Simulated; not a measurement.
Rows from a G0W0 calculation on SiO2 (P2_1) (G0W0 on LDA, plane waves, PAW; PAW set soft_1; 4×2×4 mesh, 160 empty bands, screening to 54 eV, PAW set soft_1 files), in eV. Spin-orbit coupling is left out.

```csv
row,Σx,Σc,Vxc,Z
A,-26.78,4.40,-21.02,0.81
B,-8.04,-3.51,-13.71,0.86
C,-8.11,-3.53,-13.71,0.86
D,-26.75,4.40,-20.99,0.81
E,-6.25,-3.08,-10.82,0.88
F,-6.60,-3.05,-11.25,0.88
```

Q: Which rows are filled states and which are empty ones, and how can one tell?

Filled: A and D. Empty: B, C, E and F. The sign of Σc tells: for a filled state bare exchange, which holds its interaction with itself, lies below Vxc (Σx − Vxc is -5.8 eV or lower here) and screening gives part back as a positive Σc. For an empty state Σx lies above Vxc (+4.6 eV or more) and the Coulomb hole leaves Σc negative.

Cost of the run (G0W0, LDA, SiO2, 12 atoms, k-mesh 4×2×4, cutoff 420 eV, 160 empty bands, screening cutoff 54 eV, contour deformation): 35 s of wall time on 1 × NVIDIA H100 80GB HBM3 (shared by up to 6 runs) with 3 threads of AMD EPYC 7R13 (Zen 3), shared host.

[Paths, hosts, dates, memory and timing lines, banners, echoed tables and standing remarks are left out of the program output.]

[Logs are printed without paths, hosts, clocks, repeated set-up lines and the standing remarks that a program may print on its own settings, such as how far it seeks lower states.]

[Runs of the session that timed out or met a known fault of the program may be left out.]

[Cells called generated may have been cut or substituted from an entry of the Crystallography Open Database or the Materials Project.]

[Hosts, paths, dates, database ids (printed as entryN), source tags and the programs' standing remarks are cut or masked in the printed files.]
